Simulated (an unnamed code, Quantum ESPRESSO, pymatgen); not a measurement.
**TiO2 (Rutile): a ladder of relaxations against experiment**

The experiment: a structure determination of TiO2 (Rutile) (American Mineralogist 80 448 1995; from the Crystallography Open Database) gives coordinates of symmetry P4_2/mnm and, in the standard setting, a = 4.5922 Å, c = 2.9574 Å, at 300 K. Of 7 other database entries left by a screen for date, conditions and known doubts (one for each paper, copies merged, outliers from papers on other subjects dropped), 7 agree within 0.3 % on the edges; their volumes differ by -0.1 to +0.1 %. The database also has entries of this formula in I4_1/amd, Pbca and Pbcn, which weren't examined. The calculations give a static lattice, without the thermal and zero-point expansion that the measured cell holds, so a cell somewhat smaller than measured can be the better one. How near does each level of theory come, and at what cost?

Calculated with the unnamed code; plane-wave DFT, scalar-relativistic, without spin-orbit coupling; levels PBE, LDA, RPBE, r2SCAN, PBE-D3(BJ) and r2SCAN+rVV10, program as each step says.

Report form: the programs' logs are mostly left out.

## Step 1: Starting point

It takes space group P4_2/mnm (No. 136, tetragonal). The conventional cell has a = 4.592 Å, b = 4.592 Å, c = 2.957 Å, α = 90.00°, β = 90.00°, γ = 90.00°. Nearest to Ti lie 6 O at 1.95 to 1.98 Å. Nearest to O lie 3 Ti at 1.95 to 1.98 Å. Farther neighbours and most contacts between anions are not listed.

## Step 2: PBE, the base run

PBE is the base level; it sets the cell against which the other runs are read. The cutoff is 420 eV.

The input, input.yaml:

```yaml
crystal:
  lattice:
    - [4.5922, 0.0, 0.0]
    - [0.0, 4.5922, 0.0]
    - [0.0, 0.0, 2.9574]
  atoms:
    - { symbol: Ti, position: [0.0, 0.0, 0.0] }
    - { symbol: Ti, position: [0.5, 0.5, 0.5] }
    - { symbol: O, position: [0.30496, 0.30496, 0.0] }
    - { symbol: O, position: [0.19504, 0.80496, 0.5] }
    - { symbol: O, position: [0.69504, 0.69504, 0.0] }
    - { symbol: O, position: [0.80496, 0.19504, 0.5] }
kpoints:
  mp_grid: { grid: [6, 6, 9] }
scf:
  occupations: { method: fermi_dirac, width: 0.05 }
hamiltonian:
  xc: pbe
  pseudopotentials: { kind: paw, paw: { folder: soft_1 } }
relax:
  f_tol: 0.01
  max_steps: 60
  cell: { stress_tol: 0.02 }
output:
  forces: true
  stress: true
  write_density: true
  write_potential: true
  elf: true
  volumetric_format: npy
```

Run with:

```sh
$ dft run input.yaml --threads 4 --pin off --max-ram 10240MiB --backend cpu --events-out ev --progress --plain --runs-dir out
```

It took 5.7 s on 4 threads of Intel Xeon 6975P-C (Granite Rapids), shared host; peak memory 0.48 GiB; 21 s of CPU time.

Relaxation path:

```tsv
step	energy less that of the first step (eV)	largest force component (eV/Å)	pressure (GPa)	volume (Å³)
1	0.0000	0.0711	5.39	62.37
2	-0.0201	0.0307	1.47	63.40
3	-0.0212	0.0165	-0.05	63.83
4	-0.0213	0.0143	-0.06	63.85
5	-0.0213	0.0001	0.00	63.86
6*	-0.0261	0.0001	0.14	63.86
7	-0.0260	0.0000	0.00	63.90
8*	-0.0262	0.0000	0.01	63.90
```

Relaxation steps marked * repeat the geometry before them on a plane-wave basis chosen anew for their cell, so energy and pressure can jump there.

Forces are held to the 16 operations that the run works with; a distortion that breaks them can't arise in this run.

```tsv
conventional cell, symmetrised	before	after	change
a (Å)	4.592	4.644	+1.1 %
b (Å)	4.592	4.644	+1.1 %
c (Å)	2.957	2.964	+0.2 %
volume (Å³/atom)	10.39	10.65	+2.5 %
```

The relaxed structure:

```cif
data_structure
_symmetry_space_group_name_H-M 'P 1'
_symmetry_Int_Tables_number 1
_cell_length_a 4.6435
_cell_length_b 4.6435
_cell_length_c 2.9637
_cell_angle_alpha 90.000
_cell_angle_beta 90.000
_cell_angle_gamma 90.000
_cell_volume 63.90
loop_
_atom_site_label
_atom_site_type_symbol
_atom_site_fract_x
_atom_site_fract_y
_atom_site_fract_z
_atom_site_occupancy
Ti1 Ti 0.00000 0.00000 0.00000 1
Ti2 Ti 0.50000 0.50000 0.50000 1
O3 O 0.30512 0.30512 0.00000 1
O4 O 0.19488 0.80512 0.50000 1
O5 O 0.69488 0.69488 0.00000 1
O6 O 0.80512 0.19488 0.50000 1
```

Conventional cell: a = 4.6435 Å (+1.12 %), c = 2.9637 Å (+0.21 %); volume 10.651 Å³ an atom.

PBE: volume error +2.5 %.

Electrostatic potential energy in the ab plane at fractional z = 0.000, with atoms of Ti and O within 0.2 Å of it. With pseudopotentials it is smooth inside the atoms' cores, unlike the true potential.

Values in eV, 14 rows by 14 columns, each cell a mean:
```
-34 -32 -18   3  11  14  15  15  15  13   9  -4 -25 -34
-28 -21  -6   7  12  14  15  15  13   8   5   2 -12 -25
 -7  -2   5  10  13  14  14  13   0 -17 -18  -4   2  -4
  8   9  11  13  13  13  13   9 -17 -31 -33 -18   5   9
 13  13  13  13  13  12  11   7 -17 -31 -31 -17   8  13
 15  14  14  14  13  11  10   9  -3 -17 -17   0  13  15
 15  15  15  13  12  10   9   9   9   7   9  13  15  15
 15  15  13   2  -8  -2   8   9  10  11  13  14  15  15
 14  13   4 -21 -29 -24  -2  10  11  12  13  14  14  14
 11  11  -3 -29 -34 -29  -8  12  13  13  13  13  12  11
  2   5   1 -21 -29 -21   2  13  14  13  13  10   7   3
-21 -13  -1   1  -3   4  13  15  14  13  11   5  -6 -18
-33 -28 -13   5  11  13  15  15  14  13   9  -2 -21 -32
-34 -33 -21   2  11  14  15  15  15  13   8  -7 -28 -34
```
Columns run along a (4.6 Å; values clipped at the 3rd and 97th percentile), rows up along b (4.6 Å). Atoms in or near the plane, at fractional coordinates: Ti at (0.00, 0.00), O at (0.31, 0.31), O at (0.69, 0.69).

Valence density in the ab plane at fractional z = 0.000, with atoms of Ti and O within 0.2 Å of it. It is the smooth field of the valence electrons, not physical close to the nuclei.

Values in e/Å³, 14 rows by 14 columns, each cell a mean:
```
 9  5  1  0  0  0  0  0  0  0  0  1  3  7
 3  2  0  0  0  0  0  0  0  1  1  1  1  3
 1  0  0  0  0  0  0  0  1  3  3  1  1  1
 0  0  0  0  0  0  0  1  3  6  7  3  1  0
 0  0  0  0  0  0  0  1  3  6  6  3  1  0
 0  0  0  0  0  0  0  0  1  3  3  1  0  0
 0  0  0  0  0  0  0  0  0  1  1  0  0  0
 0  0  0  1  2  1  1  0  0  0  0  0  0  0
 0  0  1  3  5  4  1  0  0  0  0  0  0  0
 0  0  1  5  8  5  2  0  0  0  0  0  0  0
 0  0  1  3  5  3  1  0  0  0  0  0  0  0
 2  1  1  1  1  1  0  0  0  0  0  0  0  1
 7  4  1  0  0  0  0  0  0  0  0  0  2  5
11  7  2  0  0  0  0  0  0  0  0  1  3  9
```
Columns run along a (4.6 Å), rows up along b (4.6 Å). Atoms in or near the plane, at fractional coordinates: Ti at (0.00, 0.00), O at (0.31, 0.31), O at (0.69, 0.69).

## Step 3: LDA

The local density approximation comes next; it usually gives cells that are too small.

Changes to input.yaml since step 2:

```diff
@@ -17,4 +17,4 @@
 hamiltonian:
-  xc: pbe
-  pseudopotentials: { kind: paw, paw: { folder: soft_1 } }
+  xc: lda
+  pseudopotentials: { kind: paw, paw: { folder: soft_1 }, xc_functional: pbe }
 relax:
@@ -26,5 +26 @@
   stress: true
-  write_density: true
-  write_potential: true
-  elf: true
-  volumetric_format: npy
```

It took 4.9 s on 4 threads; peak memory 0.46 GiB; 17 s of CPU time.

The PAW files were generated with PBE; the program regenerates their frozen core and local potential for this functional.

Conventional cell: a = 4.5490 Å (-0.94 %), c = 2.9175 Å (-1.35 %); volume 10.062 Å³ an atom.

LDA: volume error -3.2 %, against +2.5 % for PBE; the edges move by 2.04 % at most.

## Step 4: RPBE

RPBE strengthens the exchange enhancement, which loosens bonds further than PBE does.

Changes to input.yaml since step 3:

```diff
@@ -17,4 +17,4 @@
 hamiltonian:
-  xc: lda
-  pseudopotentials: { kind: paw, paw: { folder: soft_1 }, xc_functional: pbe }
+  xc: rpbe
+  pseudopotentials: { kind: paw, paw: { folder: soft_1 } }
 relax:
```

It took 6.3 s on 4 threads; peak memory 0.47 GiB; 23 s of CPU time.

Conventional cell: a = 4.6875 Å (+2.08 %), c = 2.9794 Å (+0.75 %); volume 10.911 Å³ an atom.

RPBE: volume error +5.0 %, against +2.5 % for PBE; the edges move by 0.95 % at most.

## Step 5: r2SCAN

One rung up, r2SCAN tells covalent, metallic and weak bonds apart. The cutoff is 500 eV.

Changes to input.yaml since step 4:

```diff
@@ -17,3 +17,3 @@
 hamiltonian:
-  xc: rpbe
+  xc: r2scan
   pseudopotentials: { kind: paw, paw: { folder: soft_1 } }
```

Run time: 8 s. Hardware: 4 threads; peak memory 0.63 GiB; 29 s of CPU time.

The PAW files were generated with PBE; the program regenerates their frozen core for this functional.

Conventional cell: a = 4.5976 Å (+0.12 %), c = 2.9541 Å (-0.11 %); volume 10.407 Å³ an atom.

r2SCAN: volume error +0.1 %, against +2.5 % for PBE; the edges move by 0.99 % at most.

## Step 6: PBE (QE, PseudoDojo)

Another program, Quantum ESPRESSO, with other potentials tests how much of the PBE result belongs to the implementation.

The input, pw.in:

```
&control
  calculation = 'vc-relax'
  pseudo_dir = './'
  outdir = './tmp'
  disk_io = 'none'
  tstress = .true.
  tprnfor = .true.
  forc_conv_thr = 3.89e-04
  etot_conv_thr = 1.0e-4
  nstep = 60
/
&system
  ibrav = 0
  nat = 6
  ntyp = 2
  ecutwfc = 84
  ecutrho = 336
  occupations = 'smearing'
  smearing = 'fd'
  degauss = 0.00367
/
&electrons
  conv_thr = 3.0e-08
  mixing_beta = 0.4
  electron_maxstep = 120
/
&ions
/
&cell
  press_conv_thr = 0.15
/
ATOMIC_SPECIES
  Ti 47.867 Ti.upf
  O 15.999 O.upf
CELL_PARAMETERS angstrom
  4.59220000 0.00000000 0.00000000
  0.00000000 4.59220000 0.00000000
  0.00000000 0.00000000 2.95740000
ATOMIC_POSITIONS crystal
  Ti 0.00000000 0.00000000 0.00000000
  Ti 0.50000000 0.50000000 0.50000000
  O 0.30496000 0.30496000 0.00000000
  O 0.19504000 0.80496000 0.50000000
  O 0.69504000 0.69504000 0.00000000
  O 0.80496000 0.19504000 0.50000000
K_POINTS automatic
  6 6 9 0 0 0
```

Run with:

```sh
$ OMP_NUM_THREADS=1 mpirun -n 4 pw.x -nk 4 -in pw.in > pw.x.log
```

Conventional cell: a = 4.6376 Å (+0.99 %), c = 2.9629 Å (+0.19 %); volume 10.620 Å³ an atom.

PBE (QE, PseudoDojo): volume error +2.2 %, against +2.5 % for PBE; the edges move by 0.13 % at most.

## Step 7: PBE-D3(BJ)

Semilocal functionals miss long-range dispersion, so an attractive term is added, which should shrink the cell.

Changes to input.yaml since step 5:

```diff
@@ -17,4 +17,5 @@
 hamiltonian:
-  xc: r2scan
+  xc: pbe
   pseudopotentials: { kind: paw, paw: { folder: soft_1 } }
+  dispersion: d3bj
 relax:
```

Run with:

```sh
$ dft run input.yaml --threads 4 --pin off --max-ram 10240MiB --backend cpu --events-out ev --progress --plain --runs-dir out
```

Run time: 4.7 s. Hardware: 4 threads; peak memory 0.47 GiB.

Conventional cell: a = 4.6084 Å (+0.35 %), c = 2.9541 Å (-0.11 %); volume 10.456 Å³ an atom.

PBE-D3(BJ): volume error +0.6 %, against +2.5 % for PBE; the edges move by 0.76 % at most.

## Step 8: r2SCAN+rVV10

Semilocal functionals miss long-range dispersion, so an attractive term is added, which should shrink the cell. rVV10 is a nonlocal functional of the density, not a sum over atom pairs. The cutoff is 500 eV.

Changes to input.yaml since step 7:

```diff
@@ -17,5 +17,5 @@
 hamiltonian:
-  xc: pbe
+  xc: r2scan
   pseudopotentials: { kind: paw, paw: { folder: soft_1 } }
-  dispersion: d3bj
+  dispersion: rvv10
 relax:
```

It took 14 s on 4 threads; peak memory 0.68 GiB; 52 s of CPU time.

Conventional cell: a = 4.5848 Å (-0.16 %), c = 2.9519 Å (-0.18 %); volume 10.342 Å³ an atom.

r2SCAN+rVV10: volume error -0.5 %, against +0.1 % for r2SCAN; the edges move by 0.28 % at most.

## Step 9: Side by side

```tsv
run	Δa (%)	Δc (%)	c/a	ΔV (%)	largest atom shift from the start (Å)	wall time
PBE	+1.12	+0.21	0.6382	+2.5	0.001	5.7 s
LDA	-0.94	-1.35	0.6413	-3.2	0.007	4.9 s
RPBE	+2.08	+0.75	0.6356	+5.0	0.006	6.3 s
r2SCAN	+0.12	-0.11	0.6425	+0.1	0.002	8 s
PBE (QE, PseudoDojo)	+0.99	+0.19	0.6389	+2.2	0.001	-
PBE-D3(BJ)	+0.35	-0.11	0.6410	+0.6	0.004	4.7 s
r2SCAN+rVV10	-0.16	-0.18	0.6439	-0.5	0.004	14 s
```

The measured c/a is 0.6440. Shifts are changes of fractional coordinates times the final cell. The unnamed code times are on 4 threads of Intel Xeon 6975P-C (Granite Rapids), shared host.

## Step 10: Results

* measured volume: 10.394 Å³ an atom
* range over the levels shown, base settings: -3.2 to +5.0 %
* a, r2SCAN: 4.5976 Å (measured 4.5922 Å)
* c, r2SCAN: 2.9541 Å (measured 2.9574 Å)

Among the levels shown here at base settings, second runs of a level in another program or with other potentials apart, nearest the measured volume is r2SCAN (+0.1 %) and furthest RPBE (+5.0 %). Thermal and zero-point motion add to the measured volume, from a few tenths of a percent in stiff or open networks to a few percent in soft salts, soft metals and crystals of the lightest elements, and a static lattice lacks it, so the fair target lies somewhat below the measured value, by an amount that wasn't calculated. The order among levels that lie close together is therefore not settled, and convergence was looked at for the base level at most. LDA and PBE bracket the measured volume, as they mostly do. Dispersion changes the volume by -1.9 points in PBE-D3(BJ) and -0.6 points in r2SCAN+rVV10. PBE (QE, PseudoDojo) lands -0.3 points from the PBE run in the unnamed code; its own cutoff and mesh weren't tested. Among the unnamed-code levels shown, wall times run from 4.7 s (PBE-D3(BJ)) to 14 s (r2SCAN+rVV10); they depend on the number of relaxation steps and on a shared host as well as on the functional. The series held 17 more runs that this account leaves out, of which 6 used unsound settings on purpose. Further levels at base settings are among them, so «nearest», «furthest» and the ranges hold for the levels shown alone.

[Logs are printed without paths, hosts, clocks, repeated set-up lines and the standing remarks that a program may print on its own settings, such as how far it seeks lower states.]

[Hosts, paths, dates, database ids (printed as entryN), source tags and the programs' standing remarks are cut or masked in the printed files.]

[Quantum ESPRESSO's closing line is left out.]

[This study's Quantum ESPRESSO runs used version 7.5.]
